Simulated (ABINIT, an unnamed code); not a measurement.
# LiH (Fm-3m): Raman and infrared activity

Which lines does LiH (Fm-3m) show in Raman and infrared spectra?

Main program and level: ABINIT 10.8.3; DFT LDA, scalar-relativistic, plane waves, PseudoDojo norm-conserving pseudopotentials.

The database entry behind the starting cell differs from later determinations by our own check (the deuteride, about 0.2 % short), so it need not match the best structure at ambient conditions.

## (1) The structure

Symmetry: Fm-3m, No. 225, cubic system. The conventional cell has a = 3.910 Å, b = 3.910 Å, c = 3.910 Å, α = 90.00°, β = 90.00°, γ = 90.00°. Nearest to Li lie 6 H at 1.96 Å. Nearest to H lie 6 Li at 1.96 Å. Farther neighbours are not listed.

## (2) Relaxing the cell and atoms

Frequencies change by per cents with a per cent of volume, so the structure is first brought to rest at this level of theory.

The starting cell comes from a relaxation made beforehand in the unnamed code (LDA, PseudoDojo NC).

relax.abi

```
# relaxation
ionmov 2
optcell 2
ecutsm 0.5
dilatmx 1.08
ntime 40
tolmxf 1.0d-05
tolvrs 1.0d-14
prtwf 0
prtden 0
chksymtnons 0

# basis, mesh and filling
ecut 33.0
ngkpt 10 10 10
nshiftk 1
shiftk 0.0 0.0 0.0
istwfk *1
occopt 1
nband 2
nstep 100
diemac 9.0
prtebands 0
prtgsr 0

# cell and atoms
acell 3*1.0 Angstrom
rprim 
    0.0 1.955124118 1.955124118
    1.955124118 0.0 1.955124118
    1.955124118 1.955124118 0.0
ntypat 2
znucl 3 1
natom 2
typat 1 2
xred 
    0.0 0.0 0.0
    0.5 0.5 0.5
pp_dirpath "./pseudo"
pseudos "Li.upf, H.upf"
```

Command:

```sh
$ OMP_NUM_THREADS=1 mpirun -n 2 abinit relax.abi > relax.log
```

Numbers of over 12 decimals in the logs are rounded to 6 here.

relax.abo, the main output file:

```text
[banners, grids, parts of the stress and lines that vanish by symmetry left out]
- input  file    -> relax.abi
- output file    -> relax.abo
- root for input  files -> relaxi
[...]
Symmetries : space group Fm -3 m (#225); Bravais cF (face-center cubic)
[...]
mpw =        1179          nfft =       27000          nkpt =          47
[...]
== DATASET  1 ==================================================================
[...]
cutoff_energies: {ecut:  33.0, pawecutdg:  -1.0, }
[...]
ETOT  1  -7.720319    -7.720E+00 1.376E-02 2.160E+01
 ETOT  2  -7.724849    -4.530E-03 1.930E-08 1.658E-01
 ETOT  3  -7.724887    -3.731E-05 8.625E-07 1.764E-03
 ETOT  4  -7.724887    -1.035E-07 3.874E-09 1.663E-06
 ETOT  5  -7.724887    -7.525E-11 1.785E-12 1.287E-08
[...]
At SCF step    8       vres2   =  4.02E-15 < tolvrs=  1.00E-14 =>converged.
[...]
sigma(1 1)=  2.34767110E-07  sigma(3 2)=  0.00000000E+00
  sigma(2 2)=  2.34767110E-07  sigma(3 1)=  0.00000000E+00
  sigma(3 3)=  2.34767110E-07  sigma(2 1)=  0.00000000E+00
[...]
convergence: {deltae:  1.874E-13, res2:  4.024E-15, residm:  4.310E-18, diffor: null, }
etotal    :  -7.72488667E+00
[...]
ETOT  1  -7.724887    -7.725E+00 1.198E-12 7.713E-07
[...]
At SCF step    5       vres2   =  1.87E-15 < tolvrs=  1.00E-14 =>converged.
[...]
sigma(1 1)=  2.03941663E-07  sigma(3 2)=  0.00000000E+00
  sigma(2 2)=  2.03941663E-07  sigma(3 1)=  0.00000000E+00
  sigma(3 3)=  2.03941663E-07  sigma(2 1)=  0.00000000E+00
[...]
convergence: {deltae:  3.784E-13, res2:  1.874E-15, residm:  1.842E-17, diffor: null, }
etotal    :  -7.72488667E+00
[...]
ETOT  1  -7.724887    -7.725E+00 8.333E-14 3.375E-05
[...]
ETOT  5  -7.724887    -1.776E-14 7.555E-16 8.241E-14
 ETOT  6  -7.724887     8.704E-14 1.110E-19 1.525E-15
 At SCF step    6       vres2   =  1.52E-15 < tolvrs=  1.00E-14 =>converged.
[...]
sigma(1 1)= -9.75063756E-09  sigma(3 2)=  0.00000000E+00
  sigma(2 2)= -9.75063756E-09  sigma(3 1)=  0.00000000E+00
  sigma(3 3)= -9.75063756E-09  sigma(2 1)=  0.00000000E+00
[...]
convergence: {deltae:  8.704E-14, res2:  1.525E-15, residm:  1.110E-19, diffor: null, }
etotal    :  -7.72488667E+00
[...]
At Broyd/MD step   3, gradients are converged :
[...]
sigma(1 1)= -9.75063756E-09  sigma(3 2)=  0.00000000E+00
  sigma(2 2)= -9.75063756E-09  sigma(3 1)=  0.00000000E+00
  sigma(3 3)= -9.75063756E-09  sigma(2 1)=  0.00000000E+00
[...]
- sigma(1 1)= -2.86873661E-04  sigma(3 2)=  0.00000000E+00
- sigma(2 2)= -2.86873661E-04  sigma(3 1)=  0.00000000E+00
- sigma(3 3)= -2.86873661E-04  sigma(2 1)=  0.00000000E+00
[...]
fcart     -0.0000000000E+00 -0.0000000000E+00 -0.0000000000E+00
           strten     -9.7506375597E-09 -9.7506375597E-09 -9.7506375593E-09
================================================================================

[key lines of the parts left out:]
pressure_GPa:   2.8687E-04
Total energy (etotal) [Ha]= -7.72488667184509E+00
```

It took 7.6 s on 2 MPI ranks of Arm Neoverse N1, shared host; 15 s of CPU time.

Little changed from the start: no atom moved by 0.005 Å and no cell edge by 0.1 %.

This step gave:

```yaml
volume_per_atom: 7.472 Å³
pressure: 2.87e-4 GPa
```

## (3) Ground state

The response is built on these wavefunctions, so the potential is converged far more tightly than an energy would need. The mesh is shifted off Γ, since shifted meshes converge sums over the zone faster.

gs.abi

```
# ground state
tolvrs 1.0d-16
prtden 1
prtwf 1

# basis, mesh and filling
ecut 33.0
ngkpt 8 8 8
nshiftk 4
shiftk 
    0.5 0.5 0.5
    0.5 0.0 0.0
    0.0 0.5 0.0
    0.0 0.0 0.5
istwfk *1
occopt 1
nband 2
nstep 100
diemac 9.0
prtebands 0
prtgsr 0

# cell and atoms
acell 3*1.0 Angstrom
rprim 
    0.0 1.955019262 1.955019262
    1.955019262 0.0 1.955019262
    1.955019262 1.955019262 0.0
ntypat 2
znucl 3 1
natom 2
typat 1 2
xred 
    0.0 0.0 0.0
    0.5 0.5 0.5
pp_dirpath "./pseudo"
pseudos "Li.upf, H.upf"
```

Command:

```sh
$ OMP_NUM_THREADS=1 mpirun -n 2 abinit gs.abi > gs.log
```

gs.abo, the main output file:

```text
[banners, grids, parts of the stress and lines that vanish by symmetry left out]
- input  file    -> gs.abi
- output file    -> gs.abo
- root for input  files -> gsi
[...]
Symmetries : space group Fm -3 m (#225); Bravais cF (face-center cubic)
[...]
mpw =         928          nfft =       27000          nkpt =          60
[...]
== DATASET  1 ==================================================================
[...]
cutoff_energies: {ecut:  33.0, pawecutdg:  -1.0, }
[...]
ETOT  1  -7.720633    -7.721E+00 1.859E-02 2.144E+01
 ETOT  2  -7.724878    -4.245E-03 6.418E-09 1.530E-01
 ETOT  3  -7.724912    -3.433E-05 9.195E-07 1.794E-03
 ETOT  4  -7.724912    -1.140E-07 3.706E-09 1.469E-06
 ETOT  5  -7.724912    -4.563E-11 2.672E-12 9.534E-09
 ETOT  6  -7.724912    -4.681E-13 2.835E-15 1.325E-10
 ETOT  7  -7.724912    -3.020E-14 7.147E-16 1.657E-13
 ETOT  8  -7.724912     9.415E-14 3.722E-18 8.794E-16
 ETOT  9  -7.724912    -1.172E-13 5.285E-21 4.450E-18
 At SCF step    9       vres2   =  4.45E-18 < tolvrs=  1.00E-16 =>converged.
[...]
sigma(1 1)=  1.67409705E-05  sigma(3 2)=  0.00000000E+00
  sigma(2 2)=  1.67409705E-05  sigma(3 1)=  0.00000000E+00
  sigma(3 3)=  1.67409705E-05  sigma(2 1)=  0.00000000E+00
[...]
convergence: {deltae: -1.172E-13, res2:  4.450E-18, residm:  5.285E-21, diffor: null, }
etotal    :  -7.72491237E+00
[...]
sigma(1 1)=  1.67409705E-05  sigma(3 2)=  0.00000000E+00
  sigma(2 2)=  1.67409705E-05  sigma(3 1)=  0.00000000E+00
  sigma(3 3)=  1.67409705E-05  sigma(2 1)=  0.00000000E+00
[...]
- sigma(1 1)=  4.92536358E-01  sigma(3 2)=  0.00000000E+00
- sigma(2 2)=  4.92536358E-01  sigma(3 1)=  0.00000000E+00
- sigma(3 3)=  4.92536358E-01  sigma(2 1)=  0.00000000E+00
[...]
fcart     -0.0000000000E+00 -0.0000000000E+00 -0.0000000000E+00
           strten      1.6740970535E-05  1.6740970535E-05  1.6740970535E-05
================================================================================

[key lines of the parts left out:]
pressure_GPa:  -4.9254E-01
```

Wall time 4.8 s (2 MPI ranks); 9.5 s of CPU time.

Read from the output:

* pressure: -0.4925 GPa

The cell stands at -0.49 GPa: the relaxation ran with a smoothed cutoff and on another k mesh.

## (4) Empty bands

Empty bands on the ground state's density check that the gap assumed so far is there in this cell.

gap.abi

```
# empty bands on the ground state's density
iscf -2
getden_filepath "gso_DEN"
tolwfr 1.0d-12
nbdbuf 2
prtwf 0

# basis, mesh and filling
ecut 33.0
ngkpt 12 12 12
nshiftk 1
shiftk 0.0 0.0 0.0
istwfk *1
occopt 1
nband 6
nstep 100
diemac 9.0
prtebands 0
prtgsr 0

# cell and atoms
acell 3*1.0 Angstrom
rprim 
    0.0 1.955019262 1.955019262
    1.955019262 0.0 1.955019262
    1.955019262 1.955019262 0.0
ntypat 2
znucl 3 1
natom 2
typat 1 2
xred 
    0.0 0.0 0.0
    0.5 0.5 0.5
pp_dirpath "./pseudo"
pseudos "Li.upf, H.upf"
```

Command:

```sh
$ OMP_NUM_THREADS=1 mpirun -n 2 abinit gap.abi > gap.log
```

gap.abo, the main output file:

```text
[banners, grids, parts of the stress and lines that vanish by symmetry left out]
- input  file    -> gap.abi
- output file    -> gap.abo
- root for input  files -> gapi
[...]
Symmetries : space group Fm -3 m (#225); Bravais cF (face-center cubic)
[...]
mpw =         941          nfft =       27000          nkpt =          72
[...]
== DATASET  1 ==================================================================
[...]
cutoff_energies: {ecut:  33.0, pawecutdg:  -1.0, }
[...]
-outvars: echo values of variables after computation
            acell      1.8897261259E+00  1.8897261259E+00  1.8897261259E+00 Bohr
================================================================================
```

Elapsed: 5.8 s, on 2 MPI ranks.

Numbers from this step:

```
gap on the k-mesh : 2.545 eV
```

In this cell the gap on the mesh is 2.5 eV, direct, so fixed occupations hold.

## (5) Zone-centre response

The derivative of the wavefunctions by k comes first, since the response to a field is built on it; then the field and the displacements that symmetry doesn't supply are solved at q = 0. By the 2n+1 theorem the first-order wavefunctions also give third derivatives: Raman tensors and the non-linear susceptibility.

It reads the wavefunctions written in step 3.

dfpt_gamma.abi

```
ndtset 3

# common to the responses
getwfk_filepath "gso_WFK"
kptopt 2
nqpt 1
qpt 0.0 0.0 0.0
asr 0
chneut 0

# d/dk
rfelfd1 2
rfdir1 1 1 1
iscf1 -3
tolwfr1 1.0d-20

# displacements, field
rfphon2 1
rfatpol2 1 2
rfdir2 1 1 1
rfelfd2 3
getddk2 1
tolvrs2 1.0d-10
prepanl2 1
prtden2 1

# third order
optdriver3 5
getden_filepath3 "gso_DEN"
get1den3 2
get1wf3 2
getddk3 1
d3e_pert1_elfd3 1
d3e_pert1_phon3 1
d3e_pert1_atpol3 1 2
d3e_pert1_dir3 1 1 1
d3e_pert2_elfd3 1
d3e_pert2_dir3 1 1 1
d3e_pert3_elfd3 1
d3e_pert3_dir3 1 1 1
usepead3 1
tolvrs3 1.0d-10

# basis, mesh and filling
ecut 33.0
ngkpt 8 8 8
nshiftk 4
shiftk 
    0.5 0.5 0.5
    0.5 0.0 0.0
    0.0 0.5 0.0
    0.0 0.0 0.5
istwfk *1
occopt 1
nband 2
nstep 100
diemac 9.0
prtebands 0
prtgsr 0

# cell and atoms
acell 3*1.0 Angstrom
rprim 
    0.0 1.955019262 1.955019262
    1.955019262 0.0 1.955019262
    1.955019262 1.955019262 0.0
ntypat 2
znucl 3 1
natom 2
typat 1 2
xred 
    0.0 0.0 0.0
    0.5 0.5 0.5
pp_dirpath "./pseudo"
pseudos "Li.upf, H.upf"
```

Command:

```sh
$ OMP_NUM_THREADS=1 mpirun -n 2 abinit dfpt_gamma.abi > dfpt_gamma.log
```

dfpt_gamma.abo, the main output file:

```text
[banners, grids, parts of the stress and lines that vanish by symmetry left out]
- input  file    -> dfpt_gamma.abi
- output file    -> dfpt_gamma.abo
- root for input  files -> dfpt_gammai
[...]
DATASET    1 : space group Fm -3 m (#225); Bravais cF (face-center cubic)
[...]
nfft =       27000          nkpt =        1024
[...]
DATASET    2 : space group Fm -3 m (#225); Bravais cF (face-center cubic)
[...]
nfft =       27000          nkpt =        1024
[...]
DATASET    3 : space group Fm -3 m (#225); Bravais cF (face-center cubic)
[...]
mpw =         928          nfft =       27000          nkpt =        1024
[...]
== DATASET  1 ==================================================================
[...]
cutoff_energies: {ecut:  33.0, pawecutdg:  -1.0, }
[...]
-  1.00000   1.00000  180309                  znucl, zion, pspdat
[...]
Perturbation : derivative vs k along direction   1
[...]
-ETOT  1  -9.145447     -9.145E+00 8.661E-02 0.000E+00
 ETOT  2  -9.147261     -1.814E-03 2.441E-05 0.000E+00
 ETOT  3  -9.147262     -6.325E-07 1.108E-08 0.000E+00
 ETOT  4  -9.147262     -2.584E-10 4.192E-12 0.000E+00
 ETOT  5  -9.147262     -1.155E-13 4.755E-15 0.000E+00
[...]
At SCF step    7   max residual=  9.94E-21 < tolwfr=  1.00E-20 =>converged.
[...]
Perturbation : derivative vs k along direction   2
[...]
-ETOT  1  -9.145447     -9.145E+00 8.661E-02 0.000E+00
[...]
At SCF step    7   max residual=  9.94E-21 < tolwfr=  1.00E-20 =>converged.
[...]
Perturbation : derivative vs k along direction   3
[...]
-ETOT  1  -9.145447     -9.145E+00 8.661E-02 0.000E+00
[...]
At SCF step    7   max residual=  9.94E-21 < tolwfr=  1.00E-20 =>converged.
[...]
1        1       1.4565483294    0.0000000000
     1        2       0.7282741647    0.0000000000
     1        3       0.7282741647   -0.0000000000
     2        1       0.7282741647    0.0000000000
     2        2       1.4565483294   -0.0000000000
     2        3       0.7282741647   -0.0000000000
     3        1       0.7282741647   -0.0000000000
     3        2       0.7282741647   -0.0000000000
     3        3       1.4565483294   -0.0000000000
[...]
== DATASET  2 ==================================================================
[...]
cutoff_energies: {ecut:  33.0, pawecutdg:  -1.0, }
[...]
Perturbation : displacement of atom   1   along direction   1
[...]
-ETOT  1  0.542317     -9.236E+02 1.058E+01 3.765E+00
[...]
At SCF step    8       vres2   =  2.88E-12 < tolvrs=  1.00E-10 =>converged.
[...]
Perturbation : displacement of atom   2   along direction   1
[...]
-ETOT  1  0.428180     -2.765E+01 3.006E-01 1.760E+02
[...]
At SCF step    7       vres2   =  1.03E-11 < tolvrs=  1.00E-10 =>converged.
[...]
Perturbation : homogeneous electric field along direction   1
[...]
-ETOT  1  -65.805049303157     -6.581E+01 4.517E+00 1.453E+03
[...]
At SCF step    7       vres2   =  5.44E-11 < tolvrs=  1.00E-10 =>converged.
[...]
Perturbation : homogeneous electric field along direction   2
[...]
-ETOT  1  -65.805049302208     -6.581E+01 4.517E+00 1.453E+03
[...]
At SCF step    7       vres2   =  5.44E-11 < tolvrs=  1.00E-10 =>converged.
[...]
Perturbation : homogeneous electric field along direction   3
[...]
-ETOT  1  -65.805049301260     -6.581E+01 4.517E+00 1.453E+03
[...]
ETOT  6  -66.191790572241     -2.075E-10 1.541E-12 6.196E-09
 ETOT  7  -66.191790572242     -8.384E-13 4.752E-15 5.442E-11
 At SCF step    7       vres2   =  5.44E-11 < tolvrs=  1.00E-10 =>converged.
[...]
Dielectric tensor, in cartesian coordinates,
[...]
1    4   1    4         4.8020085410        -0.0000000000
   1    4   2    4        -0.0000000000        -0.0000000000
   1    4   3    4        -0.0000000000        -0.0000000000
   2    4   1    4        -0.0000000000        -0.0000000000
   2    4   2    4         4.8020085410        -0.0000000000
   2    4   3    4        -0.0000000000        -0.0000000000
   3    4   1    4        -0.0000000000        -0.0000000000
   3    4   2    4        -0.0000000000        -0.0000000000
   3    4   3    4         4.8020085410        -0.0000000000
  Effective charges, in cartesian coordinates,
[...]
1    1   1    4         1.0180472036         0.0000000000
   2    1   1    4         0.0000000000         0.0000000000
   3    1   1    4        -0.0000000000         0.0000000000
   1    2   1    4        -1.0093545256         0.0000000000
   2    2   1    4        -0.0000000000         0.0000000000
[...]
Effective charges, in cartesian coordinates,
[...]
2    4   1    2         0.0000000000         0.0000000000
   3    4   1    2         0.0000000000         0.0000000000
   1    4   2    2         0.0000000000         0.0000000000
   2    4   2    2        -1.0093545295         0.0000000000
   3    4   2    2        -0.0000000000         0.0000000000
   1    4   3    2         0.0000000000         0.0000000000
   2    4   3    2        -0.0000000000         0.0000000000
   3    4   3    2        -1.0093545295         0.0000000000
  Phonon wavevector (reduced coordinates) :  0.00000  0.00000  0.00000
 Phonon energies in Hartree :
[...]
Phonon frequencies in cm-1    :
-  4.057886E-01  4.057887E-01  4.057891E-01  6.480296E+02  6.480296E+02
-  6.480296E+02
  Phonon at Gamma, with non-analyticity in the
[...]
Phonon energies in Hartree :
[...]
Phonon frequencies in cm-1    :
-  4.057886E-01  4.057888E-01  1.554599E+00  6.480296E+02  6.480296E+02
-  1.102443E+03
  Phonon at Gamma, with non-analyticity in the
[...]
Phonon energies in Hartree :
[...]
Phonon frequencies in cm-1    :
-  4.057886E-01  4.057891E-01  1.554599E+00  6.480296E+02  6.480296E+02
-  1.102443E+03
  Phonon at Gamma, with non-analyticity in the
[...]
Phonon energies in Hartree :
[...]
Phonon frequencies in cm-1    :
-  4.057887E-01  4.057891E-01  1.554599E+00  6.480296E+02  6.480296E+02
-  1.102443E+03
[...]
== DATASET  3 ==================================================================
[...]
cutoff_energies: {ecut:  33.0, pawecutdg:  -1.0, }
[...]
1          1       -0.000000000       -0.000000000       -0.000000000
[...]
1          2       -0.000000000       -0.000000000       -0.000000000
[...]
1          3       -0.000000000       -0.000000000       -0.000000000
[...]
2          1       -0.000000000       -0.000000000       -0.000000000
[...]
2          2       -0.000000000       -0.000000000       -0.000000000
[...]
2          3       -0.000000000       -0.000000000       -0.000000000
[...]
strten2     0.0000000000E+00  0.0000000000E+00  0.0000000000E+00
           strten3     0.0000000000E+00  0.0000000000E+00  0.0000000000E+00
================================================================================
```

Wall time 4.9 min (2 MPI ranks).

Read from the output:

```yaml
miss_of_the_charge_sum_rule: 0.008693 e
largest_acoustic_frequency_at_the_zone_centre_before_the_sum_rule: 0.41 cm⁻¹
highest_optical_zone_centre_mode_no_lo_to_term: 648.0 cm⁻¹
lowest_optical_zone_centre_mode: 648.0 cm⁻¹
mean_high_frequency_dielectric_constant: 4.802
largest_born_charge_in_size_third_of_the_trace: 1.018 e
```

Born charge (rows field, columns displacement), before the sum rule (e), principal values of the symmetric part by kind of site:

```tsv
atom	atoms with these values	low	middle	high	mean
Li1	1	1.02	1.02	1.02	1.02
H2	1	-1.01	-1.01	-1.01	-1.01
```

In full for H2:

```
-1.01  0.00  0.00
 0.00 -1.01  0.00
 0.00  0.00 -1.01
```

High-frequency dielectric tensor:

```
4.80 0.00 0.00
0.00 4.80 0.00
0.00 0.00 4.80
```

The acoustic modes at Γ come out as far as 0.4 cm⁻¹ from zero, where they should vanish, a small numerical error; the Born charges miss their sum rule by 0.0087 e, which is good.

[end of part 1 of 2]

[Host names and launcher messages were left out of these logs when they were recorded.]

[Logs are printed without paths, hosts, clocks, repeated set-up lines and the standing remarks that a program may print on its own settings, such as how far it seeks lower states.]

[Hosts, paths, dates, database ids (printed as entryN), source tags and the programs' standing remarks are cut or masked in the printed files.]
